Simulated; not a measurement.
## MgO (Fm-3m): Nb_Mg, q = +2

One charge state (+2) of a substitutional impurity in MgO (Fm-3m), run in a cell of 54 host atoms with 1 Mg taken out and 1 Nb put in.

Program: an electronic-structure code. Level of theory: plane-wave PAW DFT, r2SCAN; relaxation and single points of a defect supercell at fixed charge in a uniform background. Results are calculated unless marked as measured.

## 1. Set-up

The cell holds 54 atoms: 26 Mg, 27 O and 1 Nb. Its edges and angles: a = 8.925 Å, b = 8.925 Å, c = 8.925 Å, α = 60.0°, β = 60.0°, γ = 60.0°. It derives from MgO (space group Fm-3m). Nearest the centre at fractional (0.667, 0.667, 0.333): Nb51 at 0.00 Å, O28 at 2.10 Å, O32 at 2.10 Å, O44 at 2.10 Å, O50 at 2.10 Å, O46 at 2.10 Å, O34 at 2.10 Å, Mg35 at 2.98 Å. The cell carries charge +2.

The host's dielectric constants go in as inputs: 3.24 for the electrons alone, 10.37 with the ions, from a response run on this crystal (DFPT, PBEsol) at that run's own cell.

The cell's shortest repeat is 8.9 Å.

The total moment is held at 1 μB.

## 2. Relaxing the atoms, r2SCAN

Random displacements of about 0.05 Å break the site symmetry at the start, so that the relaxation can reach a distorted minimum if there is one. Forces are taken at one point at (¼, ¼, ¼). The cell holds 2 electrons fewer than the neutral one, with a uniform background that keeps it neutral on the whole. The electron count is odd, so at least one spin is unpaired; this run locks the moment at 1 μB.

The input, qp2_M1.relax/input.yaml:

```yaml
crystal:
  lattice:
    - [0.0, 6.31124291, 6.31124291]
    - [6.31124291, 0.0, 6.31124291]
    - [6.31124291, 6.31124291, 0.0]
  atoms:
    - { symbol: Mg, position: [0.0, 0.0, 0.0] }
    - { symbol: O, position: [0.16666667, 0.16666667, 0.16666667] }
    - { symbol: Mg, position: [0.0, 0.0, 0.33333333] }
    - { symbol: O, position: [0.16666667, 0.16666667, 0.5] }
    - { symbol: Mg, position: [0.0, 0.0, 0.66666667] }
    - { symbol: O, position: [0.16666667, 0.16666667, 0.83333333] }
    - { symbol: Mg, position: [0.0, 0.33333333, 0.0] }
    - { symbol: O, position: [0.16666667, 0.5, 0.16666667] }
    - { symbol: Mg, position: [0.0, 0.33333333, 0.33333333] }
    - { symbol: O, position: [0.16666667, 0.5, 0.5] }
    - { symbol: Mg, position: [0.0, 0.33333333, 0.66666667] }
    - { symbol: O, position: [0.16666667, 0.5, 0.83333333] }
    - { symbol: Mg, position: [0.0, 0.66666667, 0.0] }
    - { symbol: O, position: [0.16666667, 0.83333333, 0.16666667] }
    - { symbol: Mg, position: [0.0, 0.66666667, 0.33333333] }
    - { symbol: O, position: [0.16666667, 0.83333333, 0.5] }
    - { symbol: Mg, position: [0.0, 0.66666667, 0.66666667] }
    - { symbol: O, position: [0.16666667, 0.83333333, 0.83333333] }
    - { symbol: Mg, position: [0.33333333, 0.0, 0.0] }
    - { symbol: O, position: [0.5, 0.16666667, 0.16666667] }
    - { symbol: Mg, position: [0.33333333, 0.0, 0.33333333] }
    - { symbol: O, position: [0.5, 0.16666667, 0.5] }
    - { symbol: Mg, position: [0.33333333, 0.0, 0.66666667] }
    - { symbol: O, position: [0.5, 0.16666667, 0.83333333] }
    - { symbol: Mg, position: [0.33333333, 0.33333333, 0.0] }
    - { symbol: O, position: [0.5, 0.5, 0.16666667] }
    - { symbol: Mg, position: [0.33333333, 0.33333333, 0.33333333] }
    - { symbol: O, position: [0.5, 0.5, 0.5] }
    - { symbol: Mg, position: [0.33333333, 0.33333333, 0.66666667] }
    - { symbol: O, position: [0.5, 0.5, 0.83333333] }
    - { symbol: Mg, position: [0.33333333, 0.66666667, 0.0] }
    - { symbol: O, position: [0.5, 0.83333333, 0.16666667] }
    - { symbol: Mg, position: [0.33333333, 0.66666667, 0.33333333] }
    - { symbol: O, position: [0.5, 0.83333333, 0.5] }
    - { symbol: Mg, position: [0.33333333, 0.66666667, 0.66666667] }
    - { symbol: O, position: [0.5, 0.83333333, 0.83333333] }
    - { symbol: Mg, position: [0.66666667, 0.0, 0.0] }
    - { symbol: O, position: [0.83333333, 0.16666667, 0.16666667] }
    - { symbol: Mg, position: [0.66666667, 0.0, 0.33333333] }
    - { symbol: O, position: [0.83333333, 0.16666667, 0.5] }
    - { symbol: Mg, position: [0.66666667, 0.0, 0.66666667] }
    - { symbol: O, position: [0.83333333, 0.16666667, 0.83333333] }
    - { symbol: Mg, position: [0.66666667, 0.33333333, 0.0] }
    - { symbol: O, position: [0.83333333, 0.5, 0.16666667] }
    - { symbol: Mg, position: [0.66666667, 0.33333333, 0.33333333] }
    - { symbol: O, position: [0.83333333, 0.5, 0.5] }
    - { symbol: Mg, position: [0.66666667, 0.33333333, 0.66666667] }
    - { symbol: O, position: [0.83333333, 0.5, 0.83333333] }
    - { symbol: Mg, position: [0.66666667, 0.66666667, 0.0] }
    - { symbol: O, position: [0.83333333, 0.83333333, 0.16666667] }
    - { symbol: Nb, position: [0.66666667, 0.66666667, 0.33333333], spin: 1.0 }
    - { symbol: O, position: [0.83333333, 0.83333333, 0.5] }
    - { symbol: Mg, position: [0.66666667, 0.66666667, 0.66666667] }
    - { symbol: O, position: [0.83333333, 0.83333333, 0.83333333] }
  host:
    repeats: [3, 3, 3]
    atoms:
      - { symbol: Mg, position: [0.0, 0.0, 0.0] }
      - { symbol: O, position: [0.5, 0.5, 0.5] }
total_charge: 2
basis:
  ecutwfc: 500
  xc_grid: 2
hamiltonian:
  xc: r2scan
  pseudopotentials: { kind: paw, paw: { folder: soft_1 } }
kpoints:
  mp_grid: { grid: [1, 1, 1], shift: [0.25, 0.25, 0.25] }
magnetization:
  spin_polarized: true
  initial_magnetization: 1
  spin_locking: { lock_magnetization: hard }
scf:
  occupations: { method: fixed }
  max_iter: 80
output:
  forces: true
  charged_corrections:
    epsilon: 3.24
    static_epsilon: 10.37
    defect_position: [0.666667, 0.666667, 0.333333]
relax:
  f_tol: 0.02
  max_steps: 80
  random_displacement: { amplitude: 0.05, seed: 6489 }
checkpoint:
  write: "../qp2_M1.relax.run"
  compress: false
  write_wavefunctions: true
  write_every: 100000
```

Command:

```bash
> dft run input.yaml --threads 4 --pin off --max-ram 15073MiB --backend cpu --events-out ev --progress --plain --runs-dir out
```

Numbers of over 12 decimals in the logs are rounded to 6 here.

What it wrote:

```text
[... repeated set-up lines and file paths are left out, and long positions are rounded to six places ...]
Warning: This run holds its total moment fixed (magnetization.spin_locking.lock_magnetization: hard) and mixes its density by anderson or broyden (scf.mixing.algorithm, typed or taken by auto). [...]
Engine: dft, aarch64-unknown-linux-gnu
Pseudopotentials: kind: paw
Pseudopotential: Mg, paw, valence charge 10, recommended cutoff 500 eV (meta_gga), soft_1/Mg.paw
Pseudopotential: O, paw, valence charge 6, recommended cutoff 500 eV (meta_gga), soft_1/O.paw
Pseudopotential: Nb, paw, valence charge 13, recommended cutoff 500 eV (meta_gga), soft_1/Nb.paw
Functional definition: r2SCAN
  parameter k0 = 0.174
  parameter k1 = 0.065
  parameter a1 = 4.9479
  exchange = r2scan_x(k0 = k0, k1 = k1, a1 = a1)
  correlation = r2scan_c
Crystal: 54 atoms, lattice volume = 502.776 Å³
Basis set: ecut = 500 eV, 12675 PW (Γ), exchange–correlation on 144×144×144 points (8 copies of the dense FFT grid, shifted against one another)
Bands: 271, of which v1, the nominal top of the filled ones, is band 217 counted from 1 (216 counted from 0)
Symmetry: 1 space group operations
k-points: 1
Non-local potential: Mg, projectors of the file, l = 0: 3, l = 1: 2, l = 2: 1
Non-local potential: O, projectors of the file, l = 0: 2, l = 1: 2, l = 2: 1
Non-local potential: Nb, projectors of the file, l = 0: 3, l = 1: 2, l = 2: 2, l = 3: 1
PAW form: soft (Blöchl's): semilocal exchange-correlation on the pseudo side does not see the compensation charge
PAW frozen core: Mg, regenerated for the run's functional (the file was generated under x = pbe(κ = 0.804, μ = 0.219515), c = pbe(β = 0.066725))
PAW frozen core: O, regenerated for the run's functional (the file was generated under x = pbe(κ = 0.804, μ = 0.219515), c = pbe(β = 0.066725))
PAW frozen core: Nb, regenerated for the run's functional (the file was generated under x = pbe(κ = 0.804, μ = 0.219515), c = pbe(β = 0.066725))
PAW one-centre angular grid: Mg, 302 points (default); XC on 224 Gauss nodes
PAW one-centre angular grid: O, 302 points (default); XC on 160 Gauss nodes
PAW one-centre angular grid: Nb, 590 points (default); XC on 160 Gauss nodes
Initial density: superposition of atomic densities (chi_scale 0.1, normalization cell, long waves kept (reshape's long-wave potential 0.05 eV rms))
Starting moments: Σ|m| = 1 μB on 1 of 54 sites
Initial wavefunctions: pseudopotential atomic-orbital guess
Functional: x = r2scan, c = r2scan; τ floored in thin density (d = 2e-4 eV/Å³)
SCF iter   1: F=—  HF=-70100.065088 eV  |F-HF|=—  |Δ(HF+E_count)|=         —  Δρ=4.61e-2 (↑4.61e-2 ↓4.51e-2)  dr2=2.67e1  dr2_τ=5.44e-1  dr2_m=2.13e-1  M=1.000 μB ∫|m|=1.089 μB  β_m=1.20  ethr=3.10e-3  ⟨swp⟩=5.0  Hψ=1546  notcnv=0  defer=102
preconditioner: auto → Resta (q_TF=auto, 2.661 Å⁻¹)  ε∞=3.1  [insulator: Δε(μ)=0.121 eV  Ē_g=16.697 eV  n_scr=168 (ndim 8)  ℏωp=24.4 eV  f_vac=0.000  ε∞_Penn≈3.1]
spin=Collinear: Resta preconditioning applied to the charge; magnetization (m = ρ↑ − ρ↓) channel mixes plain (no charge-response kernel on spin).
SCF iter   2: F=—  HF=-70104.095394 eV  |F-HF|=—  |Δ(HF+E_count)|=    4.03e0  Δρ=3.13e-2 (↑3.13e-2 ↓3.13e-2)  dr2=1.30e1  dr2_τ=1.03e-1  dr2_m=2.20e-3  M=1.000 μB ∫|m|=1.109 μB  β_m=1.20  ethr=3.10e-3  ⟨swp⟩=3.5  Hψ=1107  notcnv=0  defer=104  κ⁻¹=1.0e0(r=1)
SCF iter   3: F=—  HF=-70107.497503 eV  |F-HF|=—  |Δ(HF+E_count)|=    3.40e0  Δρ=1.09e-2 (↑1.07e-2 ↓1.09e-2)  dr2=1.54e0  dr2_τ=2.84e-2  dr2_m=3.77e-3  M=1.000 μB ∫|m|=1.129 μB  β_m=1.20  ethr=2.99e-3  ⟨swp⟩=3.0  Hψ=899  notcnv=0  defer=105  κ⁻¹=7.9e-2(r=2)
SCF iter   4: F=—  HF=-70108.513811 eV  |F-HF|=—  |Δ(HF+E_count)|=    1.02e0  Δρ=5.40e-3 (↑5.40e-3 ↓5.36e-3)  dr2=3.70e-1  dr2_τ=7.30e-3  dr2_m=3.40e-4  M=1.000 μB ∫|m|=1.129 μB  β_m=1.20  ethr=3.56e-4  ⟨swp⟩=3.0  Hψ=936  notcnv=0  defer=104  κ⁻¹=1.5e-2(r=3)
SCF iter   5: F=—  HF=-70108.747819 eV  |F-HF|=—  |Δ(HF+E_count)|=   2.34e-1  Δρ=2.11e-3 (↑2.11e-3 ↓2.07e-3)  dr2=4.50e-2  dr2_τ=6.49e-4  dr2_m=1.90e-4  M=1.000 μB ∫|m|=1.121 μB  β_m=1.20  ethr=8.55e-5  ⟨swp⟩=3.0  Hψ=833  notcnv=0  defer=105  κ⁻¹=1.7e-3(r=4)
SCF iter   6: F=—  HF=-70108.764069 eV  |F-HF|=—  |Δ(HF+E_count)|=   1.63e-2  Δρ=1.12e-3 (↑1.12e-3 ↓1.05e-3)  dr2=1.07e-2  dr2_τ=1.57e-4  dr2_m=1.22e-4  M=1.000 μB ∫|m|=1.118 μB  β_m=1.20  ethr=1.04e-5  ⟨swp⟩=2.0  Hψ=735  notcnv=0  defer=105  κ⁻¹=6.8e-4(r=5)
SCF iter   7: F=—  HF=-70108.771900 eV  |F-HF|=—  |Δ(HF+E_count)|=   7.83e-3  Δρ=6.16e-4 (↑6.16e-4 ↓4.79e-4)  dr2=2.90e-3  dr2_τ=4.68e-5  dr2_m=4.35e-5  M=1.000 μB ∫|m|=1.116 μB  β_m=1.20  ethr=2.46e-6  ⟨swp⟩=2.0  Hψ=881  notcnv=0  defer=105  κ⁻¹=5.5e-5(r=6)
SCF iter   8: F=—  HF=-70108.775143 eV  |F-HF|=—  |Δ(HF+E_count)|=   3.24e-3  Δρ=4.21e-4 (↑4.21e-4 ↓3.06e-4)  dr2=1.27e-3  dr2_τ=1.21e-5  dr2_m=2.36e-5  M=1.000 μB ∫|m|=1.114 μB  β_m=1.20  ethr=6.70e-7  ⟨swp⟩=2.0  Hψ=878  notcnv=0  defer=105  κ⁻¹=1.7e-5(r=7)
SCF iter   9: F=—  HF=-70108.775568 eV  |F-HF|=—  |Δ(HF+E_count)|=   4.24e-4  Δρ=3.00e-4 (↑3.00e-4 ↓2.33e-4)  dr2=7.11e-4  dr2_τ=4.50e-6  dr2_m=6.45e-6  M=1.000 μB ∫|m|=1.113 μB  β_m=1.20  ethr=2.94e-7  ⟨swp⟩=2.0  Hψ=829  notcnv=0  defer=105  κ⁻¹=4.6e-6(r=8)
SCF iter  10: F=—  HF=-70108.775629 eV  |F-HF|=—  |Δ(HF+E_count)|=   6.13e-5  Δρ=1.01e-4 (↑8.59e-5 ↓1.01e-4)  dr2=8.66e-5  dr2_τ=1.67e-6  dr2_m=1.62e-6  M=1.000 μB ∫|m|=1.111 μB  β_m=1.20  ethr=1.64e-7  ⟨swp⟩=3.0  Hψ=832  notcnv=0  defer=105  κ⁻¹=1.4e-6(r=8)
SCF iter  11: F=—  HF=-70108.775699 eV  |F-HF|=—  |Δ(HF+E_count)|=   7.04e-5  Δρ=5.39e-5 (↑5.39e-5 ↓4.84e-5)  dr2=1.77e-5  dr2_τ=7.30e-7  dr2_m=1.93e-6  M=1.000 μB ∫|m|=1.111 μB  β_m=1.20  ethr=2.00e-8  ⟨swp⟩=2.0  Hψ=758  notcnv=0  defer=105  κ⁻¹=1.2e-5(r=8)
SCF iter  12: F=—  HF=-70108.775726 eV  |F-HF|=—  |Δ(HF+E_count)|=   2.68e-5  Δρ=3.80e-5 (↑3.80e-5 ↓2.33e-5)  dr2=6.49e-6  dr2_τ=1.98e-7  dr2_m=8.89e-7  M=1.000 μB ∫|m|=1.111 μB  β_m=1.20  ethr=2.31e-9  ⟨swp⟩=4.0  Hψ=1643  notcnv=0  κ⁻¹=5.9e-6(r=8)
SCF iter  13: F=—  HF=-70108.775732 eV  |F-HF|=—  |Δ(HF+E_count)|=   6.41e-6  Δρ=2.22e-5 (↑2.22e-5 ↓1.41e-5)  dr2=2.36e-6  dr2_τ=6.49e-8  dr2_m=2.50e-7  M=1.000 μB ∫|m|=1.112 μB  β_m=1.20  ethr=1.50e-9  ⟨swp⟩=4.0  Hψ=1503  notcnv=0  κ⁻¹=2.8e-5(r=8)
SCF iter  14: F=-70108.775734 eV  HF=-70108.775734 eV  |F-HF|=5.20e-7  |Δ(HF+E_count)|=   1.51e-6  Δρ=1.18e-5 (↑1.18e-5 ↓9.44e-6)  dr2=8.30e-7  dr2_τ=2.27e-8  dr2_m=4.01e-8  M=1.000 μB ∫|m|=1.112 μB  ethr=5.44e-10  ⟨swp⟩=4.0  Hψ=1460  notcnv=0
SCF 1 converged in 14 iterations: F = -70108.775734 eV  dr2 = 8.30e-7
[...]
relax step   7: F+E_penalty+E_count = -70110.47889551 eV  Δ(F+E_penalty+E_count) = -5.571e-4 eV  max|allowed force component| = 2.414e-2 eV/Å  Δτ_max = 0.0034 Å  (9 SCF iters, accepted)
SCF iter   1: F=—  HF=-70110.478314 eV  |F-HF|=—  |Δ(HF+E_count)|=         —  Δρ=7.15e-5 (↑7.15e-5 ↓6.66e-5)  dr2=4.53e-5  dr2_τ=7.04e-5  dr2_m=2.47e-6  M=1.000 μB ∫|m|=1.130 μB  β_m=1.20  ethr=1.15e-7  ⟨swp⟩=4.0  Hψ=969  notcnv=0  defer=105
SCF iter   2: F=—  HF=-70110.478949 eV  |F-HF|=—  |Δ(HF+E_count)|=   6.35e-4  Δρ=4.88e-5 (↑4.88e-5 ↓4.85e-5)  dr2=2.50e-5  dr2_τ=5.15e-7  dr2_m=2.40e-8  M=1.000 μB ∫|m|=1.130 μB  β_m=1.20  ethr=1.05e-8  ⟨swp⟩=2.0  Hψ=928  notcnv=0  defer=99  κ⁻¹=1.0e0(r=1)
SCF iter   3: F=—  HF=-70110.478953 eV  |F-HF|=—  |Δ(HF+E_count)|=   4.13e-6  Δρ=2.67e-5 (↑2.67e-5 ↓2.66e-5)  dr2=7.72e-6  dr2_τ=1.62e-7  dr2_m=1.25e-8  M=1.000 μB ∫|m|=1.130 μB  β_m=1.20  ethr=5.78e-9  ⟨swp⟩=1.5  Hψ=444  notcnv=0  defer=99  κ⁻¹=6.9e-2(r=2)
SCF iter   4: F=—  HF=-70110.478957 eV  |F-HF|=—  |Δ(HF+E_count)|=   3.43e-6  Δρ=6.38e-6 (↑6.38e-6 ↓5.87e-6)  dr2=4.10e-7  dr2_τ=5.17e-9  dr2_m=1.49e-9  M=1.000 μB ∫|m|=1.130 μB  β_m=1.20  ethr=1.78e-9  ⟨swp⟩=2.0  Hψ=874  notcnv=0  defer=99  κ⁻¹=2.4e-3(r=3)
SCF iter   5: F=—  HF=-70110.478957 eV  |F-HF|=—  |Δ(HF+E_count)|=   2.02e-7  Δρ=3.67e-6 (↑3.67e-6 ↓3.61e-6)  dr2=1.13e-7  dr2_τ=1.76e-9  dr2_m=3.99e-10  M=1.000 μB ∫|m|=1.130 μB  β_m=1.20  ethr=2.31e-11  ⟨swp⟩=4.0  Hψ=1422  notcnv=0  κ⁻¹=7.5e-4(r=4)
SCF iter   6: F=-70110.478957 eV  HF=-70110.478957 eV  |F-HF|=1.63e-8  |Δ(HF+E_count)|=   5.02e-8  Δρ=2.11e-6 (↑2.11e-6 ↓2.10e-6)  dr2=3.77e-8  dr2_τ=6.17e-10  dr2_m=1.12e-10  M=1.000 μB ∫|m|=1.130 μB  ethr=2.31e-11  ⟨swp⟩=4.0  Hψ=1333  notcnv=0
SCF 8 converged in 6 iterations: F = -70110.478957 eV  dr2 = 3.77e-8
relax step   8: F+E_penalty+E_count = -70110.47895685 eV  Δ(F+E_penalty+E_count) = -6.134e-5 eV  max|allowed force component| = 6.687e-3 eV/Å  Δτ_max = 0.0012 Å  (6 SCF iters, accepted)
NSCF: frozen V_eff on 1 k-points
the band table was solved once a step of the walk had ended and its energy, with any forces and stress, was formed, with the checks that follow a solve (2297 applications of the Hamiltonian). They found nothing against the state; [...]
iter 1 solved again at ethr=8.70e-12 eV; its pass at ethr=3.10e-3 eV (dr2=3.77e-8 eV) is discarded
SCF iter   1: F=—  HF=-70110.478957 eV  |F-HF|=—  |Δ(HF+E_count)|=         —  Δρ=2.11e-6 (↑2.11e-6 ↓2.10e-6)  dr2=3.77e-8  dr2_τ=6.16e-10  dr2_m=1.12e-10  M=1.000 μB ∫|m|=1.130 μB  β_m=1.20  ethr=8.70e-12  ⟨swp⟩=1.0  Hψ=1506  notcnv=0
SCF iter   2: F=-70110.478957 eV  HF=-70110.478957 eV  |F-HF|=1.04e-8  |Δ(HF+E_count)|=   8.64e-9  Δρ=1.56e-6 (↑1.52e-6 ↓1.56e-6)  dr2=2.05e-8  dr2_τ=3.39e-10  dr2_m=6.14e-11  M=1.000 μB ∫|m|=1.130 μB  ethr=8.70e-12  ⟨swp⟩=3.0  Hψ=989  notcnv=0
SCF 9 converged in 2 iterations: F = -70110.478957 eV  dr2 = 2.05e-8
NSCF: frozen V_eff on 1 k-points
the band table was solved once a step of the walk had ended and its energy, with any forces and stress, was formed, with the checks that follow a solve (1582 applications of the Hamiltonian). They found nothing against the state; [...]
SCF converged after 2 iterations
Stability not checked: this state was not tested for a lower state beside it, because the mixer in use, unlike msr1, does not test its closes by its own steps (another_mixer; see scf.mixing.algorithm and scf.lower_state_search)
Magnetization: 1.0000 μB (217.0000 up, 216.0000 down)
Absolute magnetization: 1.1327 μB (∫|ρ↑−ρ↓|, with the PAW one-centre terms)
Spin contamination: 0.0035 ħ² per cell (⟨S²⟩ above its minimum at these occupations)
Per-site moments (μB) at R_I (Å): [(5.3229315766949583e-5, 0.855901), (-0.000113547, 0.847957), (3.740499756398907e-6, 0.868049), [... 51 left out ...]
Free energy (F): -70110.478957 eV
Harris-Foulkes:  -70110.478957 eV  (|F-HF|=1.04e-8)
Internal energy: -70110.478957 eV  (E = F + TS)
E sigma→0 (E₀):  -70110.478957 eV
Fermi energy:    11.095725 (↑ 11.095725, ↓ 8.079132) eV
--- Per-component energies (eV) ---
  E_band       = -8147.279942
  E_kinetic    = 6883.423024
  E_local      = -44804.221028  (includes V_loc(G=0)·N_el)
  E_nonlocal   = 6553.768478
  E_hartree    = 14905.283871
  E_xc         = -2781.790259
  E_vxc        = -3998.528783  (∫ρ·V_xc dr)
  E_paw        = -15463.353621  (= ΣΔE_a)
  E_vpaw       = -2847.013474  (= ΣTr[D̂ρ^β])
  E_aug_tail   = 0.007723  (compensation charges beyond the density's cutoff)
  E_vtau       = 254.716390  (kinetic-family band-sum trace: ∫τ·v_τ [+ j·A + Jᵃ·Aᵃ] dr)
  E_ewald      = -35401.860895
  E_core_change = -1.736250  (= ΣΔE_core)
  E_smearing   = -0.000000  (= −TS)
  E_closure    = -0.000000  (closes the sum)
  E_deformation_potential = 37.580146  (in the stress; not in F)
  Σ components = -70110.478957   (vs F -70110.478957, Δ=0.00e0)
--- Forces (eV/Å), atoms counted from 1 ---
  atom   1  Mg     0.00318916     0.00002453    -0.00095376
  atom   2  O      0.00030100    -0.00064835    -0.00060820
  [... 25 atoms left out ...]
  atom  28  O     -0.00098582    -0.00046590     0.00314999
  [... 3 atoms left out ...]
  atom  32  O     -0.00014327     0.00189566    -0.00105589
  [... 1 atom left out ...]
  atom  34  O      0.00029479    -0.00082352     0.00012811
  atom  35  Mg    -0.00117917     0.00057312    -0.00452132
  [... 8 atoms left out ...]
  atom  44  O      0.00140686     0.00003377     0.00044023
  [... 1 atom left out ...]
  atom  46  O      0.00042178    -0.00295671     0.00045613
  atom  47  Mg    -0.00061749     0.00010943    -0.00009255
  [... 2 atoms left out ...]
  atom  50  O     -0.00067131     0.00021651    -0.00081143
  atom  51  Nb    -0.00659834     0.00339098    -0.00274873
  [... 1 atom left out ...]
  atom  53  Mg    -0.00153482     0.00395161     0.00007015
  [... 1 atom left out ...]
  max |Σ_I F_I| component: 4.31e-3 eV/Å
--- Charged-cell corrections in eV (Makov–Payne, q = +2.000 e, ε = 10.370) ---
  F (periodic)     = -70110.478957  (uncorrected; the corrections below are reported, never added to it)
  E_corr1          = +1.008752  (monopole, q²α_M/2εL)
  F Makov-Payne    = -70109.470205  (F + E_corr1; no measured alignment; for a localised charge, not one spread in a band: unchecked)
  no potential alignment in this run, which stands beside a crystal: run the host's input off dft write-host-input, and read the two finished runs by dft place-levels (neither reads a slab, a wire or a sheet, whose cell leaves a vacuum)
--- Band table (eV) ---
  k-point 0 ↑: bands = ["-66.8051", "-66.8041", "-66.8025", "-66.8016", [... 263 left out ...] "21.4891", "21.5101", "21.5548", "21.7477"]
  k-point 0 ↓: bands = ["-66.8052", "-66.8042", "-66.8026", "-66.8017", [... 263 left out ...] "21.5004", "21.5214", "21.5629", "21.7640"]
--- Relaxed structure (8 steps of the walk, 8 accepted, 0 SCFs on fresh bases) ---
  F+E_penalty+E_count = -70110.47895685 eV   max|allowed force component| = 6.687e-3 eV/Å
  atoms:
    - { symbol: Mg, position: [0.002287, 0.002379, -0.002310] }
    - { symbol: O, position: [0.168217, 0.165236, 0.165948] }
    [... 25 atoms left out ...]
    - { symbol: O, position: [0.500566, 0.500818, 0.499985] }
    [... 3 atoms left out ...]
    - { symbol: O, position: [0.507862, 0.826411, 0.174564] }
    [... 1 atom left out ...]
    - { symbol: O, position: [0.500076, 0.832740, 0.499471] }
    - { symbol: Mg, position: [0.326978, 0.666802, 0.673061] }
    [... 8 atoms left out ...]
    - { symbol: O, position: [0.833247, 0.500826, 0.167297] }
    [... 1 atom left out ...]
    - { symbol: O, position: [0.825464, 0.507162, 0.492181] }
    - { symbol: Mg, position: [0.664636, 0.325505, 0.674697] }
    [... 2 atoms left out ...]
    - { symbol: O, position: [0.832748, 0.832749, 0.166778] }
    - { symbol: Nb, position: [0.666660, 0.666795, 0.333371] }
    [... 1 atom left out ...]
    - { symbol: Mg, position: [0.664578, 0.668775, 0.674683] }
    [... 1 atom left out ...]
```

The job ended after 4.2 min (4 threads of Arm Neoverse V1, shared host; peak memory 2.5 GiB; 16 min of CPU time).

(Continued in part 2 of 2.)

[Logs are printed without paths, hosts, clocks, repeated set-up lines and the standing remarks that a program may print on its own settings, such as how far it seeks lower states.]

[Hosts, paths, dates, database ids (printed as entryN), source tags and the programs' standing remarks are cut or masked in the printed files.]

[A defect's name tells the site on which it was built; relaxed atoms can leave that site.]

[For some hosts the program warned that the k-mesh of the response run may be too coarse for force constants and the static dielectric constant; such warnings are not shown here.]
